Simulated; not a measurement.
# Dielectric response of CaF2 (111) films, part 5 of 5

Wanted: ε of fluorite CaF2 (111) by finite fields on slabs, and the band edges against the vacuum where run.

Plane-wave DFT, PBE, built-in PAW (the session's first sound run).

So far. Step 26 (Band edges against the vacuum, levels PBE): The program warns that the averaged potential varies by 0.21 eV in the slab's middle, which these edges carry as an error. Step 27 (The bulk with HSE06): The gap is 9.38 eV.

## (28) Band edges against the vacuum, levels HSE06

This step: plane-wave DFT, PBE, built-in PAW; band edges against the vacuum, bulk levels by HSE06.

System of this step: CaF2 (111), 5 units. The cell holds 15 atoms: 10 F and 5 Ca. Cell: a = 3.861 Å, b = 3.861 Å, c = 32.185 Å, α = 90.0°, β = 90.0°, γ = 120.0°. It derives from CaF2 (fluorite CaF2). Vacuum lies along c.

The same line-up with the hybrid's levels.

File align.yaml:

```yaml
surface:
  bulk: { run: bulk.run, levels_from: { run: bulk-hse.run } }
  slab: { run: rel5.run, axis: 3 }
  face: plus
  period: 3.15233
```

Run with:

```
dft align-bands align.yaml -- --threads 4 --pin off
```

Numbers of over 12 decimals in the logs are rounded to 6 here.

The program printed:

```text
plus face
ionisation energy 9.719 eV
electron affinity 0.343 eV
  bulk: levels by hse06 on the potential of pbe; from 14.52 to 17.67 Å its average varies by 0.2102 eV and climbs by +0.0000; the bulk's density to 1.94 % (its layers are strained against the bulk's: take a thicker slab or side, or run the bulk at their strain); the bulk's run parts from the cell's at basis.xc_grid, basis.xc_grid of the levels' run
  vacuum: slopes by 0.0000 eV/Å; line-up 8.2515 eV
  of the bulk's run: of the levels' run: its band edges are its mesh's, and a band can turn off it. A run with kpoints.band_path: { path: [VBM, CBM], npoints: 1 } finds the zone's; its band edges are of a coarser mesh than the slab's or the interface's, whose density can shift them: a run under levels_from is taken as it is
[...]
```

Wall time 0.09 s (4 threads of Arm Neoverse V1, shared host).

This step gave:

- ionisation energy: 9.719 eV
- electron affinity: 0.3427 eV

Check by hand: ionisation energy less affinity, 9.72 − (0.34) = 9.38 eV, is the bulk gap at this level.

The program warns that the averaged potential varies by 0.21 eV in the slab's middle, which these edges carry as an error.

## (29) Varying the input: basis.xc_grid = 4

This step: plane-wave DFT, PBE, built-in PAW.

System of this step: CaF2 (111), 2 units. The cell holds 6 atoms: 4 F and 2 Ca. Cell: a = 3.861 Å, b = 3.861 Å, c = 22.728 Å, α = 90.0°, β = 90.0°, γ = 120.0°. It derives from CaF2 (fluorite CaF2). Vacuum lies along c.

A run with a changed input: it repeats the earlier run at 0.1 V/Å, 2 units with basis.xc_grid to 4.

File input.yaml:

```yaml
crystal:
  lattice:
    - [3.8608030283, -2.9e-09, 0.0]
    - [-1.9304015116, 3.3435535029, 0.0]
    - [0.0, 0.0, 22.7284987047]
  atoms:
    - { symbol: F, position: [0.6666666667, 0.3333333333, 0.3935778044] }
    - { symbol: Ca, position: [0.3333333333, 0.6666666667, 0.4299850727] }
    - { symbol: F, position: [0.0, 0.0, 0.4659356524] }
    - { symbol: F, position: [0.3333333333, 0.6666666667, 0.5340643444] }
    - { symbol: Ca, position: [0.0, 0.0, 0.5700149295] }
    - { symbol: F, position: [0.6666666667, 0.3333333333, 0.6064221966] }
kpoints:
  mp_grid: { grid: [12, 12, 1] }
hamiltonian:
  xc: pbe
scf:
  occupations: { method: fixed }
  convergence: { dr2_threshold: 1.0e-10 }
efield:
  axis: 3
  dipole_correction: true
  ramp_position: 0.9422
  ramp_width: 0.1155
  amplitude: 0.1
output:
  write_potential: true
  write_density: true
  volumetric_format: npy
basis:
  xc_grid: 4
```

Run with:

```
dft run input.yaml --threads 4 --pin off --max-ram 12288MiB --backend cpu --events-out ev --progress --plain --runs-dir out
```

The program printed:

```text
[...]
Crystal: 6 atoms, lattice volume = 293.398 Å³
Basis set: ecut = 420 eV, 5787 PW (Γ), exchange–correlation on 108×108×640 points (64 copies of the dense FFT grid, shifted against one another)
Bands: 30, of which v1, the nominal top of the filled ones, is band 24 counted from 1 (23 counted from 0)
Symmetry: 6 space group operations
k-points: 19 of 144 (time reversal used)
[...]
SCF iter   1: F=—  HF=-6882.315363 eV  |F-HF|=—  |Δ(HF+E_count)|=         —  Δρ=6.03e-2  dr2=1.09e1  ethr=3.10e-3  p=0.049 e·Å  D=3.01e-2 V/Å  ΔV_dip=-0.68 eV  dr2_dipole=6.38e-4  V_vac-E_F(+/−)=14.22/12.96 eV  ⟨swp⟩=6.8  Hψ=2422  notcnv=0  defer=69
[...]
SCF iter  12: F=-6879.060997 eV  HF=-6879.060997 eV  |F-HF|=1.09e-11  |Δ(HF+E_count)|=  1.13e-10  Δρ=1.29e-7  dr2=1.31e-11  ethr=1.00e-12  p=0.027 e·Å  D=1.65e-2 V/Å  ΔV_dip=-0.38 eV  dr2_dipole=2.74e-15  V_vac-E_F(+/−)=8.81/7.25 eV  ⟨swp⟩=23.0  Hψ=3443  notcnv=0
SCF 1 converged in 12 iterations: F = -6879.060997 eV  dr2 = 1.31e-11
[...]
SCF converged after 12 iterations
[...]
Free energy (F): -6879.060997 eV
[...]
Internal energy: -6879.060997 eV  (E = F + TS)
E sigma→0 (E₀):  -6879.060997 eV
Fermi energy:    -4.864473 eV
Dipole field:    D = 0.016517 V/Å  (p = 0.026781 e·Å, saw-weighted, corrected)
Work function:   not extracted (applied field tilts the vacuum); planar V_es + V_field profile in the machine report
[...]
--- Band table (eV; the first three rows and the last of 19) ---
  k-point 0: bands = [... 20 lower, -5.3170, -5.1426, -5.0764, -5.0764, 1.6309, 2.1746, 2.9568, 3.7352, ... 2 higher]
  k-point 1: bands = [... 20 lower, -5.3220, -5.1221, -5.0832, -5.0761, 1.7450, 2.2711, 3.0525, 3.7579, ... 2 higher]
  k-point 2: bands = [... 20 lower, -5.2864, -5.1075, -5.1064, -5.0279, 2.0580, 2.5471, 3.3348, 3.6779, ... 2 higher]
  k-point 18: bands = [... 20 lower, -5.1819, -5.1466, -5.1115, -4.8982, 3.5069, 3.7413, 3.8472, 4.0733, ... 2 higher]
```

It took 6.9 s on 4 threads; peak memory 0.82 GiB; 27 s of CPU time.

Numbers from this step:

```
gap on the k-mesh       : 6.495 eV
dipole along the normal : 0.02678 e·Å
```

```csv
quantity,this run,earlier run,difference
dipole along the normal (e·Å),0.02678,0.02678,2.5e-6
gap on the k-mesh (eV),6.495,6.496,-0.0010
```

Nothing in the table moves by 0.01 in its unit (for the dipole 0.5 % and 5e-5 e·Å).

## (30) Varying the input

This step: plane-wave DFT, PBE, built-in PAW, but for the change named below.

Another changed input: it repeats the earlier run at 0.1 V/Å, 2 units with magnetization to spin_polarized: true.

input.yaml, the sections that differ from step 29:

```yaml
crystal:
  lattice:
    - [3.8608030283, -2.9e-09, 0.0]
    - [-1.9304015116, 3.3435535029, 0.0]
    - [0.0, 0.0, 22.7284987047]
  atoms:
    - { symbol: F, position: [0.6666666667, 0.3333333333, 0.3935778044], spin: 1.0 }
    - { symbol: Ca, position: [0.3333333333, 0.6666666667, 0.4299850727], spin: 1.0 }
    - { symbol: F, position: [0.0, 0.0, 0.4659356524], spin: 1.0 }
    - { symbol: F, position: [0.3333333333, 0.6666666667, 0.5340643444], spin: 3.0 }
    - { symbol: Ca, position: [0.0, 0.0, 0.5700149295], spin: 1.0 }
    - { symbol: F, position: [0.6666666667, 0.3333333333, 0.6064221966], spin: 2.0 }
magnetization:
  spin_polarized: true
# kpoints, hamiltonian, scf, efield, output: as in step 29
# basis: removed
```

The program printed:

```text
Error: inconsistent input (scf.occupations.method, magnetization): a σ = 0 step fill (method: fixed, or a smearing width below the step floor) with no hard lock on the total moment puts the same N_el/2 bands in each spin channel, which gives a total moment of zero, but the starting moments sum to +9.0000 μB; make the starting moments (crystal.atoms[].spin / magnetization.per_species / magnetization.initial_magnetization) sum to zero, or set magnetization.spin_locking.lock_magnetization: hard with an even integer magnetization.initial_magnetization, or use a smearing method with a finite width, such as fermi_dirac
```

Wall time 0.05 s (4 threads); peak memory 0.078 GiB.

The input was rejected at the start.

The program's message: “Error: inconsistent input (scf.occupations.method, magnetization): a σ = 0 step fill (method: fixed, or a smearing width below the step floor) with no hard lock on the total moment puts the same N_el/ …”

## (31) Outcome

```
electronic ε from the thickness series : 2.26
static ε from the thickness series     : 9.15
local electronic ε, middle of 5 units  : 2.26
ionisation energy, levels by PBE       : 8.11 eV
electron affinity, levels by PBE       : 0.800 eV
ionisation energy, levels by HSE06     : 9.72 eV
electron affinity, levels by HSE06     : 0.343 eV
```

**Reading.** The films give an electronic ε of 2.26 and a static ε of 9.15. The slope of the series and the field inside the thickest film give 2.26 and 2.26, in agreement. Ions raise ε from 2.26 to 9.15. HSE06 levels deepen the valence edge by 1.61 eV on the same PBE surface dipole. The alignment warns that the averaged potential still varies by 0.21 eV in the slab's middle, which the band edges carry as an error. The in-plane lattice constants are held at typed bulk values. Semilocal functionals tend to overestimate the electronic ε a little.

Calculation against experiment:

| quantity | measured | PBE, slope of the films |
| --- | --- | --- |
| static dielectric constant (real relative permittivity at 29.25 GHz, 15 K) | 6.483 | 9.15 (+41.1 %) |

Measured values from arxiv:1209.0110 (2012).

How well it matches: The static dielectric constant is off by +41.1 %: a clear miss. The grades are ours: good and fair within 10 and 25 % for the static dielectric constant. Zero-point motion and thermal motion (measured at up to 15 K) are not in the computed static dielectric constant.

[Logs are printed without paths, hosts, clocks, repeated set-up lines and the standing remarks that a program may print on its own settings, such as how far it seeks lower states.]

[Hosts, paths, dates, database ids (printed as entryN), source tags and the programs' standing remarks are cut or masked in the printed files.]

[Maps of the electrostatic potential energy from the program leave out the sawtooth potential of an applied field or a dipole correction, so their vacuum need not be flat; planar profiles and work functions include it.]
